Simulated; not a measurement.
# LuAlO3 (Pnma): the dielectric response by several routes

Wanted: ε∞ of LuAlO3 (Pnma) from perturbation theory, a sum over states and the RPA step of G0W0, with cost.

Main program and level: unnamed code; linear response on LDA, plane waves, PAW.

In doubt: one-shot GW on d or f shells is unsure (step 4), so the values of those runs are not to be relied on.

## Step 1: The starting structure

Symmetry: Pnma, No. 62, orthorhombic system. Conventional cell: a = 5.362 Å, b = 7.360 Å, c = 5.120 Å, α = 90.00°, β = 90.00°, γ = 90.00°. Nearest to Lu lie 8 O at 2.19 to 2.59 Å. Nearest to Al lie 6 O at 1.92 to 1.94 Å. Nearest to O lie 2 Al at 1.92 Å and 2 Lu at 2.19 to 2.25 Å. O has 2 Al at 1.92 to 1.94 Å and 3 Lu at 2.23 to 2.59 Å nearest. Farther neighbours and most contacts between anions are not listed.

The cell and positions are those that the Materials Project relaxed with its own functionals (PBE, PBE+U or r2SCAN), kept fixed. Spin-orbit coupling is left out unless a step names it. The default PAW set here is soft_2. Its files were made with PBE.

## Step 2: Response to a homogeneous field

The response to a uniform field gives ε∞, a yardstick for the screening that GW builds on its mesh.

This step: dielectric response by perturbation theory, LDA, plane waves, PAW.

input.yaml reads:

```yaml
crystal:
  lattice:
    - [5.361787, 0.0, 0.0]
    - [0.0, 7.36044, 0.0]
    - [0.0, 0.0, 5.119996]
  atoms:
    - { symbol: Lu, position: [0.936424, 0.75, 0.017124] }
    - { symbol: Lu, position: [0.436424, 0.75, 0.482876] }
    - { symbol: Lu, position: [0.563576, 0.25, 0.517124] }
    - { symbol: Lu, position: [0.063576, 0.25, 0.982876] }
    - { symbol: Al, position: [0.5, 0.0, 0.0] }
    - { symbol: Al, position: [0.5, 0.5, 0.0] }
    - { symbol: Al, position: [0.0, 0.0, 0.5] }
    - { symbol: Al, position: [0.0, 0.5, 0.5] }
    - { symbol: O, position: [0.46717, 0.25, 0.102102] }
    - { symbol: O, position: [0.200364, 0.552919, 0.198775] }
    - { symbol: O, position: [0.200364, 0.947081, 0.198775] }
    - { symbol: O, position: [0.700364, 0.947081, 0.301225] }
    - { symbol: O, position: [0.700364, 0.552919, 0.301225] }
    - { symbol: O, position: [0.96717, 0.25, 0.397898] }
    - { symbol: O, position: [0.03283, 0.75, 0.602102] }
    - { symbol: O, position: [0.299636, 0.052919, 0.698775] }
    - { symbol: O, position: [0.299636, 0.447081, 0.698775] }
    - { symbol: O, position: [0.799636, 0.052919, 0.801225] }
    - { symbol: O, position: [0.799636, 0.447081, 0.801225] }
    - { symbol: O, position: [0.53283, 0.75, 0.897898] }
kpoints:
  mp_grid: { grid: [4, 4, 4] }
hamiltonian:
  xc: lda
scf:
  occupations: { method: fixed }
dielectric: {}
```

Command:

```console
$ dft run input.yaml --threads 24 --pin off --max-ram 82944MiB --backend cuda --events-out ev --progress --plain --runs-dir out --devices 1 --max-vram 78GiB
```

Numbers of over 12 decimals in the logs are rounded to 6 here.

The log of the run:

```text
GPUs: using 1 of 1 available (devices: 1).
Engine: dft, aarch64-unknown-linux-gnu
Pseudopotentials: kind: paw
Pseudopotential: Lu, paw, valence charge 25, recommended cutoff 420 eV (normal), Lu.paw
Pseudopotential: Al, paw, valence charge 3, recommended cutoff 420 eV (normal), Al.paw
Pseudopotential: O, paw, valence charge 6, recommended cutoff 420 eV (normal), O.paw
Functional definition: SPW92
  exchange = slater_x
  correlation = pw_c
concurrent solve slots: 18 of 24 are kept, ahead of what memory takes: no pass of the eigensolver takes more rounds on 18
[...]
Crystal: 20 atoms, lattice volume = 202.061 Å³
Basis set: ecut = 420 eV, 3969 PW (Γ), exchange–correlation on 72×100×72 points (8 copies of the dense FFT grid, shifted against one another)
Bands: 112, of which v1, the nominal top of the filled ones, is band 92 counted from 1 (91 counted from 0)
Symmetry: 8 space group operations
k-points: 36 of 64 (irreducible under 1 space group operation, time reversal used)
Non-local potential: Lu, projectors of the file, l = 0: 3, l = 1: 2, l = 2: 2, l = 3: 3
Non-local potential: Al, projectors of the file, l = 0: 2, l = 1: 2, l = 2: 1
Non-local potential: O, projectors of the file, l = 0: 2, l = 1: 2, l = 2: 1
PAW form: soft (Blöchl's): semilocal exchange-correlation on the pseudo side does not see the compensation charge
PAW frozen core: Lu, regenerated for the run's functional, and the local potential with it (the file was generated under x = pbe(κ = 0.804, μ = 0.219515), c = pbe(β = 0.066725))
PAW frozen core: Al, regenerated for the run's functional, and the local potential with it (the file was generated under x = pbe(κ = 0.804, μ = 0.219515), c = pbe(β = 0.066725))
PAW frozen core: O, regenerated for the run's functional, and the local potential with it (the file was generated under x = pbe(κ = 0.804, μ = 0.219515), c = pbe(β = 0.066725))
PAW one-centre angular grid: Lu, 590 points (default); XC on 64 Gauss nodes
PAW one-centre angular grid: Al, 110 points (default); XC on 64 Gauss nodes
PAW one-centre angular grid: O, 110 points (default); XC on 64 Gauss nodes
Initial density: superposition of atomic densities (neutral atoms: chi_scale 0, normalization atom), corrected by the library's trained network
Initial wavefunctions: pseudopotential atomic-orbital guess
[...]
Functional: x = slater, c = lda
SCF iter   1: F=—  HF=-66725.578259 eV  |F-HF|=—  |Δ(HF+E_count)|=         —  Δρ=1.93e-2  dr2=6.90e-1  ethr=1.77e-3  ⟨swp⟩=6.2  Hψ=16569  notcnv=0  defer=603
preconditioner: auto → Resta (q_TF=auto, 2.686 Å⁻¹)  ε∞=6.4  [insulator: Δε(μ)=5.439 eV  Ē_g=14.877 eV  n_scr=62 (ndim 8)  ℏωp=34.7 eV  f_vac=0.000  ε∞_Penn≈6.4]
SCF iter   2: F=—  HF=-66725.388764 eV  |F-HF|=—  |Δ(HF+E_count)|=   1.89e-1  Δρ=4.77e-3  dr2=2.20e-2  ethr=3.75e-4  ⟨swp⟩=3.5  Hψ=7741  notcnv=0  defer=641
[...]
SCF iter  12: F=-66725.380328 eV  HF=-66725.380328 eV  |F-HF|=5.82e-11  |Δ(HF+E_count)|=  2.33e-10  Δρ=2.32e-7  dr2=9.50e-11  ethr=1.00e-12  ⟨swp⟩=15.8  Hψ=28125  notcnv=0
SCF 1 converged in 12 iterations: F = -66725.380328 eV  dr2 = 9.50e-11
  greatest PAW one-centre occupation: 0.998 electrons in one spin orbital (limit 2), on the Lu atom at site 3 (counted from 0), in its partial waves of l = 0
the response reads at least the filled bands of the reference SCF and the lowest empty band at each k-point, and that SCF's band table does not vouch for those bands. The notice of the band table in this run's record says why
[...]
DFPT response loops at Γ: preconditioner auto → Resta (q_TF=auto, 2.686 Å⁻¹)  ε∞=3.3 (no band partly filled); β = 1.00, the filter's whole step (`scf.mixing.beta` (0.50) is not read by the response loops at its default; to damp them type it under 1.00, their step now; it binds the ground state too); Broyden in place of MSR1
── the response to a field inside a basis, on 6×4×6 k-points: an SCF that follows is theirs, and a resumed run solves both again ──
[...]
Bands: 93, of which v1, the nominal top of the filled ones, is band 92 counted from 1 (91 counted from 0)
k-points: 18 of 144
[...]
Eigensolver: Dense (18 Hₖ)
[...]
SCF 1 converged in 6 iterations: F = -66725.153112 eV  dr2 = 1.42e-8
[...]
SCF converged after 12 iterations
[...]
k-point 35: bands = ["-41.5813", "-41.5813", "-41.5813", "-41.5813", "-12.7321", "-12.7321", "-12.7321", "-12.7321", "-12.4926", "-12.4926", "-12.4926", "-12.4926", "-12.3323", "-12.3323", "-12.3323", "-12.3323", "-5.0150", "-5.0150", "-5.0150", "-5.0150", "-4.6279", "-4.6279", "-4.6279", "-4.6279", "-4.2176", "-4.2176", "-4.2176", "-4.2176", "6.2247", "6.2247", "6.2247", "6.2247", "7.2922", "7.2922", "7.2922", "7. [...]
--- Dielectric response (ions clamped): 3 representative field directions + reference, inside a basis on a mesh of 144 k-points (Σ response iterations 21) ---
  ε∞ (high-frequency dielectric tensor):
        4.143573    -0.000000    -0.000000
       -0.000000     4.035206     0.000000
       -0.000000     0.000000     4.212791
  Born effective charges Z* (e; rows j = field, columns β = displacement):
    site 0:
         3.80073   -0.00000   -0.02677
         0.00000    3.53441    0.00000
         0.16796    0.00000    3.92404
    site 1:
         3.80073    0.00000    0.02677
         0.00000    3.53441   -0.00000
        -0.16796    0.00000    3.92404
    site 2:
         3.80073   -0.00000    0.02677
         0.00000    3.53441   -0.00000
        -0.16796    0.00000    3.92404
    site 3:
         3.80073    0.00000   -0.02677
        -0.00000    3.53441    0.00000
         0.16796    0.00000    3.92404
    site 4:
         3.04392   -0.07054   -0.21248
        -0.02038    3.00874   -0.14875
        -0.03457    0.01926    2.98541
    site 5:
         3.04392    0.07054   -0.21248
         0.02038    3.00874    0.14875
        -0.03457   -0.01926    2.98541
    site 6:
         3.04392   -0.07054    0.21248
        -0.02038    3.00874    0.14875
         0.03457   -0.01926    2.98541
    site 7:
         3.04392    0.07054    0.21248
         0.02038    3.00874   -0.14875
         0.03457    0.01926    2.98541
    site 8:
        -2.10654   -0.00000   -0.30569
         0.00000   -2.26023    0.00000
        -0.38604    0.00000   -2.41957
    site 9:
        -2.36906    0.08107    0.02981
         0.08610   -2.14146   -0.13100
        -0.00012   -0.16735   -2.24494
    site 10:
        -2.36906   -0.08107    0.02981
        -0.08610   -2.14146    0.13100
        -0.00012    0.16735   -2.24494
    site 11:
        -2.36906   -0.08107   -0.02981
        -0.08610   -2.14146   -0.13100
         0.00012   -0.16735   -2.24494
    site 12:
        -2.36906    0.08107   -0.02981
[...]
site 13:
[...]
site 14:
[...]
site 15:
[...]
site 16:
        -2.36906    0.08107   -0.02981
         0.08610   -2.14146    0.13100
         0.00012    0.16735   -2.24494
    site 17:
        -2.36906   -0.08107    0.02981
        -0.08610   -2.14146    0.13100
        -0.00012    0.16735   -2.24494
    site 18:
        -2.36906    0.08107    0.02981
         0.08610   -2.14146   -0.13100
        -0.00012   -0.16735   -2.24494
    site 19:
        -2.10654   -0.00000   -0.30569
        -0.00000   -2.26023    0.00000
        -0.38604    0.00000   -2.41957
  Z* charge neutrality: 8.868e-3 e pre-enforcement
  solved inside a basis spanned on kpoints, on 6×4×6 k-points, taken by the longest dipole's decay: ε∞ is read to err by 1.4e-2, Z* by 1.4e-1 e (field_mesh: kpoints solves on kpoints); Z* is corrected for what the basis lacks
```

Wall time 13 s (1 × NVIDIA GB200 (shared by 2 runs) with 24 threads of Arm Neoverse V2, shared host); peak memory 4.5 GiB.

This step gave:

| Property | Result |
| --- | --- |
| stated error of ε∞ | 0.014 |

One over ε∞ averages 0.24, near the quarter of exact exchange in PBE0.

High-frequency dielectric tensor:

```
4.14 0.00 0.00
0.00 4.04 0.00
0.00 0.00 4.21
```

Born effective charge (e), principal values of the symmetric part by kind of site:

| atom | atoms with these values | low | middle | high | mean |
| --- | --- | --- | --- | --- | --- |
| Lu1 | 4 | 3.53 | 3.77 | 3.96 | 3.75 |
| Al5 | 4 | 2.85 | 3.05 | 3.14 | 3.01 |
| O9 | 4 | -2.64 | -2.26 | -1.88 | -2.26 |
| O10 | 8 | -2.43 | -2.30 | -2.02 | -2.25 |

In full for Lu1:

```
 3.80  0.00 -0.03
 0.00  3.53  0.00
 0.17  0.00  3.92
```

## Step 3: Independent-particle spectrum

The independent-particle spectrum shows where the oscillator strength lies, before excitons and local fields.

This step: independent-particle optics on LDA, plane waves, PAW.

Edit input.yaml of step 2 so:

```diff
@@ -32,2 +32,4 @@
   occupations: { method: fixed }
-dielectric: {}
+  n_extra_bands: 138
+output:
+  optics: { e_range: [0, 25], de: 0.1, sigma: 0.2 }
```

The log of the run:

```text
[...]
GPUs: using 1 of 1 available (devices: 1).
[...]
Crystal: 20 atoms, lattice volume = 202.061 Å³
Basis set: ecut = 420 eV, 3969 PW (Γ)
Bands: 230, of which v1, the nominal top of the filled ones, is band 92 counted from 1 (91 counted from 0)
[... 1 set-up line as in the run before ...]
[...]
k-points: 27 of 64
[...]
SCF iter   1: F=—  HF=-66725.588724 eV  |F-HF|=—  |Δ(HF+E_count)|=         —  Δρ=1.94e-2  dr2=6.98e-1  ethr=1.77e-3  ⟨swp⟩=5.0  Hψ=22578  notcnv=0  defer=3629
[...]
SCF iter   6: F=—  HF=-66725.380184 eV  |F-HF|=—  |Δ(HF+E_count)|=   2.67e-4  Δρ=8.11e-5  dr2=8.34e-6  ethr=2.97e-8  ⟨swp⟩=2.0  Hψ=5152  notcnv=0  defer=3548
[...]
SCF iter  10: F=—  HF=-66725.380311 eV  |F-HF|=—  |Δ(HF+E_count)|=   1.83e-9  Δρ=1.09e-6  dr2=1.09e-9  ethr=2.11e-12  ⟨swp⟩=3.0  Hψ=5639  notcnv=0  defer=3549
[...]
SCF iter  12: F=-66725.380311 eV  HF=-66725.380311 eV  |F-HF|=1.46e-11  |Δ(HF+E_count)|=  5.82e-11  Δρ=2.64e-8  dr2=9.12e-13  ethr=1.00e-12  ⟨swp⟩=15.9  Hψ=60990  notcnv=0
SCF 1 converged in 12 iterations: F = -66725.380311 eV  dr2 = 9.12e-13
[...]
SCF converged after 12 iterations
[...]
```

The job ended after 16 s (1 × NVIDIA GB200 (shared by 2 runs) with 24 threads; peak memory 5.7 GiB; 2 min of CPU time).

This step gave:

```yaml
eps_infinity_without_local_fields_xx_yy_zz: 4.407, 4.287, 4.466
electrons_in_the_f_sum_xx_yy_zz: 100.8, 100.5, 100.7
bands_in_the_explicit_sum_the_static_value_is_completed_to_all_bands: 230
```

The sum gives ε∞ = 4.41, 4.29 and 4.47 without local fields.

Independent particles, no local fields, Gaussian width 0.2 eV. Table of ε₂ by photon energy; read off at these points:

```csv
photon energy (eV),xx,yy,zz
5.00,0,0,0
5.50,0.0204,0.0359,0.0161
6.00,0.437,0.377,0.547
6.50,1.94,0.837,2.11
7.00,4.84,2.92,6.84
7.30,6.07,4.71,8.59
7.50,6.99,5.92,7.99
7.70,7.47,6.54,7.38
8.00,6.57,8.22,6.51
8.20,6.23,9.02,6.32
8.50,6.42,7.96,6.71
9.00,6.55,6.32,6.13
9.50,7.07,7.44,5.74
9.60,7.13,7.22,5.68
10.00,6.01,5.53,5.30
10.50,5.32,4.56,4.78
11.00,4.08,3.35,3.55
11.50,3.09,2.98,3.06
12.00,2.99,2.94,2.57
12.50,2.28,2.51,2.40
13.00,2.15,2.28,2.38
13.50,2.50,2.14,2.41
14.00,2.28,2.57,2.68
14.50,2.85,3.39,2.63
15.00,3.18,2.98,2.93
15.50,3.15,3.00,3.11
16.00,3.45,3.06,3.38
16.50,2.69,2.46,2.72
17.00,2.42,2.18,2.43
17.50,2.01,1.83,2.15
18.00,1.69,1.52,1.74
18.50,1.45,1.57,1.51
19.00,1.36,1.66,1.47
19.50,1.26,1.35,1.29
20.00,1.25,1.43,1.4
20.50,1.17,1.32,1.19
21.00,0.924,1.06,0.828
21.50,0.714,0.843,0.700
22.00,0.734,0.739,0.810
22.50,0.793,0.781,0.832
23.00,0.696,0.659,0.711
23.50,0.685,0.666,0.624
24.00,0.657,0.617,0.544
24.50,0.585,0.587,0.483
25.00,0.550,0.577,0.469
```

The loss function has structure finer than the step of the table below, so its rows give means over 1 eV, whole bins alone (the curve runs from 0 to 25 eV). Peaks (eV: height): xx 12.7: 0.461, 21.7: 1.47; yy 21.8: 1.36, 22.8: 1.35; zz 21.5: 1.41, 23.9: 1.42.

Independent particles, no local fields, Gaussian width 0.2 eV. Table of loss function by photon energy; means over each step:

```csv
photon energy (eV),xx,yy,zz
5,3.7e-5,8.1e-5,2.6e-5
6,0.00839,0.00716,0.00868
7,0.0465,0.0320,0.0516
8,0.0981,0.0755,0.112
9,0.121,0.127,0.145
10,0.162,0.177,0.183
11,0.247,0.287,0.272
12,0.355,0.349,0.373
13,0.397,0.394,0.373
14,0.337,0.296,0.325
15,0.291,0.314,0.310
16,0.309,0.346,0.306
17,0.406,0.458,0.403
18,0.551,0.631,0.534
19,0.726,0.635,0.689
20,0.806,0.707,0.730
21,1.06,0.920,1.13
22,1.28,1.26,1.19
23,1.23,1.28,1.32
24,1.20,1.18,1.36
```

## Step 4: RPA screening from the G0W0 run

Now the one-shot GW correction: screening in the RPA, then the self-energy of the levels asked for.

This step: G0W0 on LDA, plane waves, PAW.

Edit input.yaml of step 3 so:

```diff
@@ -27,3 +27,3 @@
 kpoints:
-  mp_grid: { grid: [4, 4, 4] }
+  mp_grid: { grid: [4, 2, 4] }
 hamiltonian:
@@ -32,4 +32,7 @@
   occupations: { method: fixed }
-  n_extra_bands: 138
-output:
-  optics: { e_range: [0, 25], de: 0.1, sigma: 0.2 }
+gw:
+  n_empty_bands: 928
+  ecut_chi: 160.0
+  qp_bands: [v4, c4]
+  qp_kpoints: band_edges
+  screening: { model: contour_deformation }
```

The log of the run:

```text
GPUs: using 1 of 1 available (devices: 1).
[...]
Crystal: 20 atoms, lattice volume = 202.061 Å³
Basis set: ecut = 420 eV, 3969 PW (Γ)
Bands: 112, of which v1, the nominal top of the filled ones, is band 92 counted from 1 (91 counted from 0)
[... 1 set-up line as in the run before ...]
[...]
k-points: 18 of 32
[...]
11    94     17.9168    -9.7241    -4.7655   -15.8871  0.8324    19.3291    19.3142  root
    11    95     18.1037   -10.4856    -4.7234   -16.6359  0.8307    19.5460    19.5306  root
[...]
17    93     18.3250   -10.0251    -4.8145   -16.2607  0.8285    19.7623    19.7461  root
    17    94     18.3250   -10.0251    -4.8145   -16.2607  0.8285    19.7623    19.7461  root
    17    95     18.3250   -10.0251    -4.8145   -16.2607  0.8285    19.7623    19.7461  root
    17    96     18.3250   -10.0251    -4.8145   -16.2607  0.8285    19.7623    19.7461  root
[key lines of the parts left out:]
SCF converged after 9 iterations
```

Elapsed: 47 s, on 1 × NVIDIA GB200 (shared by 2 runs) with 24 threads; peak memory 4.8 GiB; 2.3 min of CPU time.

Numbers from this step:

* bands summed: 1020
* RPA ε∞ on this mesh (eigenvalues): 3.912, 4.010, 4.075
* plane waves in the screening matrix: 939
* G0W0 gap on the mesh: 7.792 eV
* k of the valence top: 0, 0, 0
* k of the conduction bottom: 0, 0, 0
* starting gap on the mesh: 5.618 eV
* least direct G0W0 gap on the computed points: 7.792 eV

The gap on the mesh goes from 5.62 eV to 7.79 eV, a correction of +2.17 eV. Between the two edge states, bare exchange in place of the xc potential would open the gap by 10.92 eV, and correlation takes back 8.75 eV.

Mean over the mesh in bins of 0.25 1/Å. Table of static inverse dielectric function, diagonal by length of q+G:

length of q+G (Å⁻¹), static inverse dielectric function, diagonal and a bar from the least value:
```
     0.30      0.261 
     0.54      0.293 #
     0.77      0.329 ###
     1.01      0.377 #####
     1.28      0.433 #######
     1.52      0.486 ##########
     1.77      0.539 ############
     2.01      0.587 ##############
     2.25      0.633 ################
     2.51      0.678 ##################
     2.75      0.717 ###################
     3.01      0.755 #####################
     3.25      0.786 ######################
     3.50      0.813 #######################
     3.75      0.836 ########################
     4.00      0.856 #########################
     4.25      0.873 ##########################
     4.50      0.889 ###########################
     4.75      0.903 ###########################
     5.00      0.917 ############################
     5.25      0.928 ############################
     5.51      0.939 #############################
     5.75      0.948 #############################
     6.00      0.956 ##############################
     6.25      0.963 ##############################
     6.43      0.967 ##############################
```

## Step 5: The values together

Times are wall times on 1 × NVIDIA GB200 (shared by 2 runs) with 24 threads of Arm Neoverse V2, shared host, good to a factor of about two.

```
                                          method                            mesh  ε∞, low  middle  high  mean  time
perturbation theory (local fields and xc kernel)  4×4×4 (response on 144 points)     4.04    4.14  4.21  4.13  13 s
               sum over states (no local fields)                           4×4×4     4.29    4.41  4.47  4.39  16 s
           RPA with local fields, on the GW mesh                           4×2×4     3.91    4.01  4.08  4.00  47 s
```

## Step 6: Results

| Quantity | Value |
| --- | --- |
| perturbation theory (local fields and xc kernel) | 4.04, 4.14, 4.21 |
| sum over states (no local fields) | 4.29, 4.41, 4.47 |
| RPA with local fields, on the GW mesh | 3.91, 4.01, 4.08 |

In words: Mean Born effective charge: Lu1 3.75, Al5 3.01, O9 -2.26, O10 -2.25 e. Distinct peaks of the ε₂ (xx) stand at 7.7 and 16.0 eV; the one at 7.7 eV is strongest. The most distinct maxima of the loss function (xx) lie at 12.7 and 21.7 eV, the highest at 21.7 eV. The sum without local fields gives 4.39 in the mean against 4.13 by perturbation theory; local fields lower ε∞ and the xc kernel gives part of it back, though the sum also carries the error of its own mesh. The RPA values on the 4×2×4 mesh average 0.97 times those of perturbation theory (means 4.00 and 4.13). Without the xc kernel RPA should lie a little lower, as the mean does. LDA usually puts the gap too low, which tends to raise ε∞. Ions are clamped, so the lattice part of the static constant is not in these numbers.

[Paths, hosts, dates, memory and timing lines, banners, echoed tables and standing remarks are left out of the program output.]

[Logs are printed without paths, hosts, clocks, repeated set-up lines and the standing remarks that a program may print on its own settings, such as how far it seeks lower states.]

[Runs of the session that timed out or met a known fault of the program may be left out.]

[Cells called generated may have been cut or substituted from an entry of the Crystallography Open Database or the Materials Project.]

[Hosts, paths, dates, database ids (printed as entryN), source tags and the programs' standing remarks are cut or masked in the printed files.]
